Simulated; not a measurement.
# Formation energy and levels of the antisite Cd_S in CdS (P6_3mc), part 2 of 2

Charge states of Cd_S in CdS (P6_3mc), set against the band edges. Model: a cell of 72 host atoms with 1 S taken out and 1 Cd put in.

Place-levels on r2SCAN runs: charge-transition levels and formation energies with image-charge correction and potential alignment at the atomic sites; PAW set soft_1.

So far. Step 3 (Levels against the band edges, r2SCAN): Under r2SCAN the gap is 1.63 eV, (+2/+1) 1.51, (+1/0) 1.48, (0/−1) 1.91 (outside the gap) (with band filling), (−1/−2) 2.01 (outside the gap) (with band filling) eV; the steps are inverted, so the lowest state changes at (+2/0) 1.49 eV.

## 4. Effect of the sampling

The relaxations' own energies give the levels at their sampling, for comparison.

Input file levels.relax_mesh.yaml:

```yaml
host:
  run: host.relax.run
states: [qm2.relax.run, qm1_M1.relax.run, q0.relax.run, qp1_M1.relax.run, qp2.relax.run]
chemical_potentials:
  S:
    energy: -905.804739
    dataset: "<sha256 of the dataset>"
  Cd:
    energy: -8268.253598
    dataset: "<sha256 of the dataset>"
```

On the command line:

```bash
$ dft place-levels levels.relax_mesh.yaml -- --threads 32 --pin off --max-ram 56524MiB --backend cuda --max-vram 78GiB
```

The log of the run:

```text
(+2/+1) 1.388 eV above the valence edge, 0.245 eV under the conduction edge
(+1/0) 1.518 eV above the valence edge, 0.114 eV under the conduction edge
[...]
formation energy of charge +2: +1.431 eV with the Fermi level at the valence edge
formation energy of charge +1: +2.819 eV with the Fermi level at the valence edge
formation energy of charge 0: +4.337 eV with the Fermi level at the valence edge
formation energy of charge -1: +6.252 eV with the Fermi level at the valence edge
formation energy of charge -2: +8.477 eV with the Fermi level at the valence edge
  edges by r2scan, gap 1.632 eV; the host is sampled to repeats of 18.42 Å
[... the lines on each state left out ...]
```

Elapsed: 0.15 s, on 32 threads of Arm Neoverse V2, shared host.

Levels between neighbouring charges, in eV above the valence top:

|  | gap (eV) | (+2/+1) | (+1/0) | (0/−1) | (−1/−2) |
| --- | --- | --- | --- | --- | --- |
| one point at (¼, ¼, ¼) | 1.63 | 1.39 | 1.52 | 1.92 | 2.22 |
| a 2×2×2 shifted mesh | 1.63 | 1.51 | 1.48 | 1.91 | 2.01 |

Going from one point at (¼, ¼, ¼) to a 2×2×2 shifted mesh moves the levels that carry no band-filling term by up to 0.12 eV and formation energies against the elements by up to 0.24 eV; band-filling terms, which differ between samplings, are in these energies.

## 5. Levels against the band edges, PBEsol

PBEsol on the same structure is run to see how far the result rests on the functional, though not on the errors that semilocal functionals share; the sampling changes too, to one point at (¼, ¼, ¼), so differences hold both changes.

Input file qm2.pbesol/input.yaml:

```yaml
crystal:
  checkpoint: "../qm2.relax.run"
  host: checkpoint
total_charge: -2
basis:
  ecutwfc: 420
  xc_grid: 2
hamiltonian:
  xc: pbesol
  pseudopotentials: { kind: paw, paw: { folder: soft_1 }, xc_functional: pbe }
kpoints:
  mp_grid: { grid: [1, 1, 1], shift: [0.25, 0.25, 0.25] }
scf:
  occupations: { method: fermi_dirac, width: 0.01 }
  max_iter: 80
output:
  forces: true
  eigenvalues: true
  charged_corrections:
    epsilon: [6.29, 6.29, 6.38]
    static_epsilon: [9.82, 9.82, 10.49]
    defect_position: [0.555556, 0.444444, 0.438447]
  eigenstates: { localisation: true }
  populations: true
  band_densities: [{ bands: [v1, v1] }, { bands: [c1, c1] }]
  write_density: true
  write_potential: true
  volumetric_format: npy
  elf: true
checkpoint:
  write: "../qm2.pbesol.run"
  compress: false
  write_wavefunctions: false
  write_every: 100000
```

It took 3.6 s on 1 × NVIDIA GB200 with 32 threads; peak memory 1.7 GiB; 19 s of CPU time.

Input file levels.pbesol.yaml:

```yaml
host:
  run: host.pbesol.run
states: [qm2.pbesol.run, qm1_M1.pbesol.run, q0.pbesol.run, qp1_M1.pbesol.run, qp2.pbesol.run]
geometry_from:
  qm2.pbesol.run: qm2.relax.run
  qm1_M1.pbesol.run: qm1_M1.relax.run
  q0.pbesol.run: q0.relax.run
  qp1_M1.pbesol.run: qp1_M1.relax.run
  qp2.pbesol.run: qp2.relax.run
  host.pbesol.run: host.relax.run
chemical_potentials:
  S:
    energy: -884.879195
    dataset: "<sha256 of the dataset>"
  Cd:
    energy: -8184.132561
    dataset: "<sha256 of the dataset>"
```

On the command line:

```bash
$ dft place-levels levels.pbesol.yaml -- --threads 32 --pin off --max-ram 56524MiB --backend cuda --max-vram 78GiB
```

The log of the run:

```text
(+2/+1) 1.185 eV above the valence edge, in the conduction band
(+1/0) 1.372 eV above the valence edge, in the conduction band; not on the lower envelope
[...]
(+1/-1) 1.285 eV above the valence edge (+1.682 eV without the band-filling correction), in the conduction band: charges between them are lowest nowhere
formation energy of charge +2: +1.416 eV with the Fermi level at the valence edge
formation energy of charge +1: +2.601 eV with the Fermi level at the valence edge
formation energy of charge 0: +3.972 eV with the Fermi level at the valence edge
formation energy of charge -1: +5.171 eV with the Fermi level at the valence edge
formation energy of charge -2: +6.873 eV with the Fermi level at the valence edge
  edges by pbesol, gap 1.036 eV; the host is sampled to repeats of 18.42 Å
[... the lines on each state left out ...]
```

Run time: 0.29 s. Hardware: 32 threads.

Under PBEsol the gap is 1.04 eV, (+2/+1) 1.18 (outside the gap), (+1/0) 1.37 (outside the gap), (0/−1) 1.20 (outside the gap) (with band filling), (−1/−2) 1.70 (outside the gap) (with band filling) eV.

## 6. Side by side

Levels between neighbouring charges, in eV above each run's own valence top:

|  | gap (eV) | (+2/+1) | (+1/0) | (0/−1) | (−1/−2) | GPU time a state at this stage (restarts are quicker than cold starts) |
| --- | --- | --- | --- | --- | --- | --- |
| r2SCAN, 2×2×2 shifted mesh | 1.63 | 1.51 | 1.48 | 1.91 | 2.01 | 12 s |
| PBEsol on r2SCAN structures, (¼, ¼, ¼) | 1.04 | 1.18 | 1.37 | 1.20 | 1.70 | 4.5 s |

## 7. What came out

| Property | Result |
| --- | --- |
| gap of the host | 1.63 eV (r2SCAN) |
| level (plus 2/plus 1) | 1.51 eV above the valence top, not a change between lowest states |
| level (plus 1/0) | 1.48 eV above the valence top, not a change between lowest states |
| level (0/minus 1) | 1.91 eV above the valence top, past the conduction bottom (2.29 eV above the valence top without the band-filling term) |
| level (minus 1/minus 2) | 2.01 eV above the valence top, past the conduction bottom (2.65 eV above the valence top without the band-filling term) |
| level (plus 2/0) | 1.49 eV above the valence top |
| lowest of the charges placed, just above the valence top (0.02 eV) | +2 |
| lowest of the charges placed, just below the conduction bottom (0.02 eV) | 0 |
| lowest formation energy at mid-gap of the charges run, Cd-rich | 1.35 eV |
| lowest formation energy at mid-gap of the charges run, S-rich | 4.58 eV |

In words: Of the charges placed (−2, −1, 0, +1 and +2), the lowest changes at 1.49 eV (+2/0) above the valence top, in a gap of 1.63 eV. (+2/0) lies nearer to a band edge than the share of the finite-size correction in it (0.41 eV), and that correction holds for a localised charge alone. (+2/0) passes over charge +1, which lies 0.01 eV above the two there; a lower structure or spin state of it, if missed, would change that. (+2/+1) lies 0.12 eV from a band edge, less than the doubt on such levels. Charges above +2 were not placed, so these runs say nothing of levels that involve them. States placed: +2 at 0 μB; +1 at 1 μB; 0 at 0 μB; −1 at 1 μB; −2 at 0 μB. Other spin states or structures, where not listed, weren't placed. The program finds carriers beyond a band edge of the host and adds a band-filling term at charge −2 (-1.03 eV) and −1 (-0.39 eV); steps to such a charge show no bound level, and a defect level inside a band would be read the same way. At charge −2 the atom put in ends up to 1.1 Å from its starting place, so the name tells the start alone and the levels can join different sites. Going from one point at (¼, ¼, ¼) to a 2×2×2 shifted mesh moves the levels that carry no band-filling term by up to 0.12 eV and formation energies against the elements by up to 0.24 eV; band-filling terms, which differ between samplings, are in these energies. What this leaves open: r2SCAN makes the gap too small and tends to spread out bound carriers; spin–orbit coupling, which can matter with heavy atoms, is left out.

[Logs are printed without paths, hosts, clocks, repeated set-up lines and the standing remarks that a program may print on its own settings, such as how far it seeks lower states.]

[Hosts, paths, dates, database ids (printed as entryN), source tags and the programs' standing remarks are cut or masked in the printed files.]

[Where a table of states has a column of steps, it counts the stored structures, which are thinned; the runs took as many ionic steps or more.]

[A defect's name tells the site on which it was built; relaxed atoms can leave that site.]

[For some hosts the program warned that the k-mesh of the response run may be too coarse for force constants and the static dielectric constant; such warnings are not shown here.]
